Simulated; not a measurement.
# Levels of theory for the phonons of Os (P6_3/mmc, 2 atoms in the cell)

Aim: how much do the phonons of Os (P6_3/mmc, 2 atoms in the cell) hang on the functional and the potentials, and what does each cost?

Program: an electronic-structure code. Level of theory: DFT PBEsol, scalar-relativistic, plane waves, PAW, in the first sound run; inputs show where later runs differ. Results are calculated unless marked as measured.

Report form: the programs' logs are mostly left out.

## Step 1: Starting point

It takes space group P6_3/mmc (No. 194, hexagonal). Conventional cell: a = 2.734 Å, b = 2.734 Å, c = 4.320 Å, α = 90.00°, β = 90.00°, γ = 120.00°. Nearest to Os lie 12 Os at 2.68 to 2.73 Å.

## Step 2: Bringing the structure to rest

Harmonic phonons are second derivatives at a point where the forces vanish, and they are wanted at zero stress, so atoms and cell are relaxed first.

Contents of input.yaml:

```yaml
crystal:
  lattice:
    - [2.7341, 0.0, 0.0]
    - [-1.36705, 2.3678000565, 0.0]
    - [0.0, 0.0, 4.3197]
  atoms:
    - { symbol: Os, position: [0.3333333333, 0.6666666667, 0.25] }
    - { symbol: Os, position: [0.6666666667, 0.3333333333, 0.75] }
kpoints:
  mp_grid: { grid: [18, 18, 10] }
hamiltonian:
  xc: pbesol
scf:
  occupations: { method: gaussian, width: 0.1 }
output:
  forces: true
  stress: true
  eigenvalues: true
relax:
  adjacent_minimum: "off"
  f_tol: 0.005
  max_steps: 80
  cell: { stress_tol: 0.05 }
```

Started as:

```bash
> dft run input.yaml --threads 4 --pin off --max-ram 16384MiB --backend cpu --events-out ev --progress --plain --runs-dir out
```

Run time: 13 s. Hardware: 4 threads of Arm Neoverse N1, shared host; peak memory 0.41 GiB; 48 s of CPU time.

The steps of the relaxation:

| step | energy less that of the first step (eV) | largest force component (eV/Å) | pressure (GPa) | volume (Å³) |
| --- | --- | --- | --- | --- |
| 1 | 0.0000 | 0.0000 | -2.76 | 27.96 |
| 2 | 0.0055 | 0.0000 | 6.14 | 27.40 |
| 3 | -0.0017 | 0.0000 | -0.07 | 27.79 |
| 4 | -0.0017 | 0.0000 | 0.00 | 27.78 |
| 5* | -0.0016 | 0.0000 | 0.01 | 27.78 |

Relaxation steps marked * repeat the geometry before them on a plane-wave basis chosen anew for their cell, so energy and pressure can jump there. Relaxation step 2 was tried and not accepted.

The run keeps the 24 symmetry operations that it works with, so distortions that break them were not tested.

| conventional cell, symmetrised | before | after | change |
| --- | --- | --- | --- |
| a (Å) | 2.734 | 2.727 | -0.3 % |
| b (Å) | 2.734 | 2.727 | -0.3 % |
| c (Å) | 4.320 | 4.313 | -0.1 % |
| volume (Å³/atom) | 13.98 | 13.89 | -0.7 % |

Final coordinates:

```xyz
2
Lattice="2.7272 0.0000 0.0000 -1.3636 2.3618 0.0000 0.0000 0.0000 4.3132" Properties=species:S:1:pos:R:3 pbc="T T T"
Os    0.0000    1.5746    1.0783
Os    1.3636    0.7873    3.2349
```

Numbers from this step:

```yaml
pressure: 0.006573 GPa
volume_per_atom: 13.89 Å³
gap_on_the_k_mesh: 0 eV
```

In this step the volume went from 13.98 to 13.89 Å³/atom.

## Step 3: Relaxing to small forces for the phonons

Phonons need a cell at rest on their own settings, so the relaxation is repeated with tight tolerances on forces and stress, using the mesh and the filling of the phonon run that follows.

Contents of input.yaml:

```yaml
crystal:
  lattice:
    - [2.7272132493, 0.0, 0.0]
    - [-1.3636066246, 2.3618359554, 0.0]
    - [0.0, 0.0, 4.3132446887]
  atoms:
    - { symbol: Os, position: [0.3333333333, 0.6666666667, 0.25] }
    - { symbol: Os, position: [0.6666666667, 0.3333333333, 0.75] }
kpoints:
  mp_grid: { grid: [18, 18, 12] }
hamiltonian:
  xc: pbesol
scf:
  occupations: { method: methfessel_paxton, width: 0.2 }
output:
  forces: true
  stress: true
  eigenvalues: true
relax:
  adjacent_minimum: "off"
  f_tol: 0.001
  max_steps: 60
  cell: { stress_tol: 0.01 }
```

It took 12 s on 4 threads; peak memory 0.42 GiB.

Little changed from the start: no atom moved by 0.005 Å and no cell edge by 0.1 %.

Numbers from this step:

```yaml
pressure: -3.97e-4 GPa
```

The forces vanish by symmetry and the pressure is 0.000 GPa, within the tolerances set. The cell now holds 13.89 Å³/atom.

## Step 4: Phonons at this level, cutoff 420 eV, spin none

Phonons at the base level, against which the other rungs are read.

input.yaml, the sections that differ from step 3:

```yaml
crystal:
  lattice:
    - [2.7278299292, 0.0, 0.0]
    - [-1.3639149646, 2.3623700159, 0.0]
    - [0.0, 0.0, 4.3109200506]
  atoms:
    - { symbol: Os, position: [0.3333333333, 0.6666666667, 0.25] }
    - { symbol: Os, position: [0.6666666667, 0.3333333333, 0.75] }
output:
  eigenvalues: true
phonons:
  method: dfpt
# kpoints, hamiltonian, scf: as in step 3
# relax: removed
```

Run time: 41 s. Hardware: 4 threads; peak memory 1.2 GiB.

Numbers from this step:

| Quantity | Value |
| --- | --- |
| sum-rule residual before enforcement | 1.64e-4 eV/Å² |
| point group | 6/mmm |
| highest optical mode at the zone centre (no LO-TO term) | 225.1 cm⁻¹ |
| lowest optical zone-centre mode | 166.3 cm⁻¹ |

Patterns of degenerate modes are one choice out of their space. Modes at Γ:

| mode | frequency (cm⁻¹) | symmetry |
| --- | --- | --- |
| 1 | 0.0 | acoustic |
| 2 | 0.0 | acoustic |
| 3 | 0.0 | acoustic |
| 4 | 166.3 | E2g |
| 5 | 166.3 | E2g |
| 6 | 225.1 | B1g |

Displacements in mode 5 (166.3 cm⁻¹), the largest set to 1:
```
Os1  1.00  0.00  0.00
Os2 -1.00  0.00  0.00
```

Displacements in mode 6 (225.1 cm⁻¹), the largest set to 1:
```
Os1  0.00  0.00  1.00
Os2  0.00  0.00 -1.00
```

Acoustic zeros apart, the lowest mode solved is real, 166 cm⁻¹.

## Step 5: Relaxation at the next level, cutoff 420 eV, spin none

LDA is the simplest rung. It overbinds, so a smaller cell is to be expected. The cell is relaxed at this level first, starting from the base cell; the level goes from PBEsol, PAW to LDA, PAW.

This step: DFT LDA, scalar-relativistic, plane waves, PAW.

Edit input.yaml of step 4 so:

```diff
@@ -11,3 +11,3 @@
 hamiltonian:
-  xc: pbesol
+  xc: lda
 scf:
@@ -15,4 +15,9 @@
 output:
+  forces: true
+  stress: true
   eigenvalues: true
-phonons:
-  method: dfpt
+relax:
+  adjacent_minimum: "off"
+  f_tol: 0.001
+  max_steps: 60
+  cell: { stress_tol: 0.01 }
```

Run time: 19 s. Hardware: 4 threads; peak memory 0.42 GiB; 70 s of CPU time.

Step by step:

| step | energy less that of the first step (eV) | largest force component (eV/Å) | pressure (GPa) | volume (Å³) |
| --- | --- | --- | --- | --- |
| 1 | 0.0000 | 0.0000 | -6.07 | 27.78 |
| 2 | 0.0259 | 0.0000 | 14.03 | 26.60 |
| 3 | -0.0075 | 0.0000 | -0.34 | 27.42 |
| 4 | -0.0075 | 0.0000 | 0.01 | 27.39 |
| 5* | -0.0074 | 0.0000 | 0.02 | 27.39 |
| 6 | -0.0074 | 0.0000 | 0.00 | 27.39 |
| 7* | -0.0074 | 0.0000 | 0.00 | 27.39 |

Relaxation steps marked * repeat the geometry before them on a plane-wave basis chosen anew for their cell, so energy and pressure can jump there. Relaxation step 2 was tried and not accepted.

The run keeps the 24 symmetry operations that it works with, so distortions that break them were not tested.

| conventional cell, symmetrised | before | after | change |
| --- | --- | --- | --- |
| a (Å) | 2.728 | 2.715 | -0.5 % |
| b (Å) | 2.728 | 2.715 | -0.5 % |
| c (Å) | 4.311 | 4.291 | -0.5 % |
| volume (Å³/atom) | 13.89 | 13.70 | -1.4 % |

The relaxed structure:

```xyz
2
Lattice="2.7152 0.0000 0.0000 -1.3576 2.3514 0.0000 0.0000 0.0000 4.2907" Properties=species:S:1:pos:R:3 pbc="T T T"
Os    0.0000    1.5676    1.0727
Os    1.3576    0.7838    3.2181
```

This step gave:

```
pressure        : 2.26e-5 GPa
volume per atom : 13.70 Å³
```

The volume is 13.70 Å³/atom, -1.4 % against the base level.

The cell shrank by 1.4 % in volume.

## Step 6: Phonons at this level, cutoff 420 eV, spin none (run 2)

Phonons at this level's own cell.

input.yaml, the sections that differ from step 5:

```yaml
crystal:
  lattice:
    - [2.7152128308, 0.0, 0.0]
    - [-1.3576064154, 2.3514432882, 0.0]
    - [0.0, 0.0, 4.2907461307]
  atoms:
    - { symbol: Os, position: [0.3333333333, 0.6666666667, 0.25] }
    - { symbol: Os, position: [0.6666666667, 0.3333333333, 0.75] }
output:
  eigenvalues: true
phonons:
  method: dfpt
# kpoints, hamiltonian, scf: as in step 5
# relax: removed
```

Run time: 39 s. Hardware: 4 threads; peak memory 1.2 GiB; 2.4 min of CPU time.

Patterns of degenerate modes are one choice out of their space. Modes at Γ:

| mode | frequency (cm⁻¹) | symmetry |
| --- | --- | --- |
| 1 | 0.0 | acoustic |
| 2 | 0.0 | acoustic |
| 3 | 0.0 | acoustic |
| 4 | 168.5 | E2g |
| 5 | 168.5 | E2g |
| 6 | 228.9 | B1g |

The highest optical mode at the zone centre (no LO-TO term) is 228.9 cm⁻¹, +3.7 cm⁻¹ against the base run, at a volume -1.4 % from the base. Acoustic zeros apart, the lowest mode solved is real, 169 cm⁻¹.

## Step 7: Relaxation at the next level, cutoff 420 eV, spin none (run 2)

PBE is the common GGA; it tends to give cells a little large. The cell is relaxed at this level first, starting from the base cell; the level goes from PBEsol, PAW to PBE, PAW.

This step: DFT PBE, scalar-relativistic, plane waves, PAW.

Contents of input.yaml:

```yaml
crystal:
  lattice:
    - [2.7278299292, 0.0, 0.0]
    - [-1.3639149646, 2.3623700159, 0.0]
    - [0.0, 0.0, 4.3109200506]
  atoms:
    - { symbol: Os, position: [0.3333333333, 0.6666666667, 0.25] }
    - { symbol: Os, position: [0.6666666667, 0.3333333333, 0.75] }
kpoints:
  mp_grid: { grid: [18, 18, 12] }
hamiltonian:
  xc: pbe
scf:
  occupations: { method: methfessel_paxton, width: 0.2 }
output:
  forces: true
  stress: true
  eigenvalues: true
relax:
  adjacent_minimum: "off"
  f_tol: 0.001
  max_steps: 60
  cell: { stress_tol: 0.01 }
```

It took 21 s on 4 threads; peak memory 0.42 GiB.

Step by step:

| step | energy less that of the first step (eV) | largest force component (eV/Å) | pressure (GPa) | volume (Å³) |
| --- | --- | --- | --- | --- |
| 1 | 0.0000 | 0.0000 | 11.61 | 27.78 |
| 2 | 0.0711 | 0.0000 | -18.69 | 30.13 |
| 3 | -0.0264 | 0.0000 | -1.12 | 28.63 |
| 4 | -0.0267 | 0.0000 | -0.06 | 28.56 |
| 5 | -0.0267 | 0.0000 | 0.00 | 28.55 |
| 6* | -0.0271 | 0.0000 | -0.02 | 28.55 |
| 7 | -0.0271 | 0.0000 | 0.00 | 28.55 |
| 8* | -0.0271 | 0.0000 | 0.00 | 28.55 |

Relaxation steps marked * repeat the geometry before them on a plane-wave basis chosen anew for their cell, so energy and pressure can jump there. Relaxation step 2 was tried and not accepted.

The run keeps the 24 symmetry operations that it works with, so distortions that break them were not tested.

| conventional cell, symmetrised | before | after | change |
| --- | --- | --- | --- |
| a (Å) | 2.728 | 2.753 | +0.9 % |
| b (Å) | 2.728 | 2.753 | +0.9 % |
| c (Å) | 4.311 | 4.349 | +0.9 % |
| volume (Å³/atom) | 13.89 | 14.27 | +2.8 % |

Final coordinates:

```xyz
2
Lattice="2.7533 0.0000 0.0000 -1.3767 2.3844 0.0000 0.0000 0.0000 4.3487" Properties=species:S:1:pos:R:3 pbc="T T T"
Os    0.0000    1.5896    1.0872
Os    1.3767    0.7948    3.2615
```

The volume is 14.27 Å³/atom, +2.8 % against the base level.

The cell grew by 2.8 % in volume.

## Step 8: Phonons at this level, cutoff 420 eV, spin none (run 3)

input.yaml, the sections that differ from step 7:

```yaml
crystal:
  lattice:
    - [2.7533229099, 0.0, 0.0]
    - [-1.3766614549, 2.3844475848, 0.0]
    - [0.0, 0.0, 4.3486658509]
  atoms:
    - { symbol: Os, position: [0.3333333333, 0.6666666667, 0.25] }
    - { symbol: Os, position: [0.6666666667, 0.3333333333, 0.75] }
output:
  eigenvalues: true
phonons:
  method: dfpt
# kpoints, hamiltonian, scf: as in step 7
# relax: removed
```

The job ended after 42 s (4 threads; peak memory 1.3 GiB; 2.6 min of CPU time).

Patterns of degenerate modes are one choice out of their space. Modes at Γ:

| mode | frequency (cm⁻¹) | symmetry |
| --- | --- | --- |
| 1 | 0.0 | acoustic |
| 2 | 0.0 | acoustic |
| 3 | 0.0 | acoustic |
| 4 | 160.7 | E2g |
| 5 | 160.7 | E2g |
| 6 | 215.6 | B1g |

The highest optical mode at the zone centre (no LO-TO term) is 215.6 cm⁻¹, -9.6 cm⁻¹ against the base run, at a volume +2.8 % from the base. Acoustic zeros apart, the lowest mode solved is real, 161 cm⁻¹.

## Step 9: Relaxation at the next level, cutoff 420 eV, spin none (run 3)

PBE is the common GGA; it tends to give cells a little large. A dispersion correction is added, which pulls weakly bound parts together and so changes the cell and the soft modes. The cell is relaxed at this level first, starting from the base cell; the level goes from PBEsol, PAW to PBE+D3(BJ), PAW. More than one thing changes, so a shift can't be laid on one alone.

This step: DFT PBE+D3(BJ), scalar-relativistic, plane waves, PAW.

Contents of input.yaml:

```yaml
crystal:
  lattice:
    - [2.7278299292, 0.0, 0.0]
    - [-1.3639149646, 2.3623700159, 0.0]
    - [0.0, 0.0, 4.3109200506]
  atoms:
    - { symbol: Os, position: [0.3333333333, 0.6666666667, 0.25] }
    - { symbol: Os, position: [0.6666666667, 0.3333333333, 0.75] }
kpoints:
  mp_grid: { grid: [18, 18, 12] }
hamiltonian:
  xc: pbe
  dispersion: d3bj
scf:
  occupations: { method: methfessel_paxton, width: 0.2 }
output:
  forces: true
  stress: true
  eigenvalues: true
relax:
  adjacent_minimum: "off"
  f_tol: 0.001
  max_steps: 60
  cell: { stress_tol: 0.01 }
```

Wall time 18 s (4 threads); peak memory 0.42 GiB; 68 s of CPU time.

Step by step:

| step | energy less that of the first step (eV) | largest force component (eV/Å) | pressure (GPa) | volume (Å³) |
| --- | --- | --- | --- | --- |
| 1 | 0.0000 | 0.0000 | 3.77 | 27.78 |
| 2 | 0.0088 | 0.0000 | -7.08 | 28.52 |
| 3 | -0.0027 | 0.0000 | -0.12 | 28.03 |
| 4 | -0.0027 | 0.0000 | 0.00 | 28.03 |
| 5* | -0.0029 | 0.0000 | -0.01 | 28.03 |
| 6 | -0.0029 | 0.0000 | 0.00 | 28.03 |
| 7* | -0.0029 | 0.0000 | 0.00 | 28.03 |

Relaxation steps marked * repeat the geometry before them on a plane-wave basis chosen anew for their cell, so energy and pressure can jump there. Relaxation step 2 was tried and not accepted.

The run keeps the 24 symmetry operations that it works with, so distortions that break them were not tested.

| conventional cell, symmetrised | before | after | change |
| --- | --- | --- | --- |
| a (Å) | 2.728 | 2.736 | +0.3 % |
| b (Å) | 2.728 | 2.736 | +0.3 % |
| c (Å) | 4.311 | 4.324 | +0.3 % |
| volume (Å³/atom) | 13.89 | 14.01 | +0.9 % |

The relaxed structure:

```xyz
2
Lattice="2.7356 0.0000 0.0000 -1.3678 2.3691 0.0000 0.0000 0.0000 4.3244" Properties=species:S:1:pos:R:3 pbc="T T T"
Os    0.0000    1.5794    1.0811
Os    1.3678    0.7897    3.2433
```

The volume is 14.01 Å³/atom, +0.9 % against the base level.

The cell grew by 0.9 % in volume.

## Step 10: Phonons at this level, cutoff 420 eV, spin none (run 4)

input.yaml, the sections that differ from step 9:

```yaml
crystal:
  lattice:
    - [2.7355544407, 0.0, 0.0]
    - [-1.3677772204, 2.3690596391, 0.0]
    - [0.0, 0.0, 4.3243862862]
  atoms:
    - { symbol: Os, position: [0.3333333333, 0.6666666667, 0.25] }
    - { symbol: Os, position: [0.6666666667, 0.3333333333, 0.75] }
output:
  eigenvalues: true
phonons:
  method: dfpt
# kpoints, hamiltonian, scf: as in step 9
# relax: removed
```

It took 44 s on 4 threads; peak memory 1.2 GiB; 2.6 min of CPU time.

Patterns of degenerate modes are one choice out of their space. Modes at Γ:

| mode | frequency (cm⁻¹) | symmetry |
| --- | --- | --- |
| 1 | 0.0 | acoustic |
| 2 | 0.0 | acoustic |
| 3 | 0.0 | acoustic |
| 4 | 165.1 | E2g |
| 5 | 165.1 | E2g |
| 6 | 226.3 | B1g |

The highest optical mode at the zone centre (no LO-TO term) is 226.3 cm⁻¹, +1.2 cm⁻¹ against the base run, at a volume +0.9 % from the base. Acoustic zeros apart, the lowest mode solved is real, 165 cm⁻¹.

## Step 11: Relaxation at the next level, cutoff 500 eV, spin none

The meta-GGA r2SCAN uses the kinetic energy density and often gives cells nearer experiment than a GGA. The cell is relaxed at this level first, starting from the base cell; the level goes from PBEsol, PAW to r2SCAN, PAW, with a cutoff of 500 eV.

This step: DFT r2SCAN, scalar-relativistic, plane waves, PAW.

Contents of input.yaml:

```yaml
crystal:
  lattice:
    - [2.7278299292, 0.0, 0.0]
    - [-1.3639149646, 2.3623700159, 0.0]
    - [0.0, 0.0, 4.3109200506]
  atoms:
    - { symbol: Os, position: [0.3333333333, 0.6666666667, 0.25] }
    - { symbol: Os, position: [0.6666666667, 0.3333333333, 0.75] }
kpoints:
  mp_grid: { grid: [18, 18, 12] }
hamiltonian:
  xc: r2scan
scf:
  occupations: { method: methfessel_paxton, width: 0.2 }
output:
  forces: true
  stress: true
  eigenvalues: true
relax:
  adjacent_minimum: "off"
  f_tol: 0.001
  max_steps: 60
  cell: { stress_tol: 0.01 }
```

The job ended after 36 s (4 threads; peak memory 0.5 GiB).

Relaxation path:

| step | energy less that of the first step (eV) | largest force component (eV/Å) | pressure (GPa) | volume (Å³) |
| --- | --- | --- | --- | --- |
| 1 | 0.0000 | 0.0000 | 3.81 | 27.78 |
| 2 | 0.0101 | 0.0000 | -7.48 | 28.54 |
| 3 | -0.0027 | 0.0000 | -0.13 | 28.03 |
| 4 | -0.0028 | 0.0000 | 0.00 | 28.02 |
| 5* | -0.0029 | 0.0000 | 0.00 | 28.02 |

Relaxation steps marked * repeat the geometry before them on a plane-wave basis chosen anew for their cell, so energy and pressure can jump there. Relaxation step 2 was tried and not accepted.

The run keeps the 24 symmetry operations that it works with, so distortions that break them were not tested.

| conventional cell, symmetrised | before | after | change |
| --- | --- | --- | --- |
| a (Å) | 2.728 | 2.737 | +0.3 % |
| b (Å) | 2.728 | 2.737 | +0.3 % |
| c (Å) | 4.311 | 4.320 | +0.2 % |
| volume (Å³/atom) | 13.89 | 14.01 | +0.9 % |

Final coordinates:

```xyz
2
Lattice="2.7370 0.0000 0.0000 -1.3685 2.3703 0.0000 0.0000 0.0000 4.3198" Properties=species:S:1:pos:R:3 pbc="T T T"
Os    0.0000    1.5802    1.0800
Os    1.3685    0.7901    3.2399
```

The volume is 14.01 Å³/atom, +0.9 % against the base level.

The cell grew by 0.9 % in volume.

(Part 1 of 2 ends here.)

[Logs are printed without paths, hosts, clocks, repeated set-up lines and the standing remarks that a program may print on its own settings, such as how far it seeks lower states.]

[Hosts, paths, dates, database ids (printed as entryN), source tags and the programs' standing remarks are cut or masked in the printed files.]
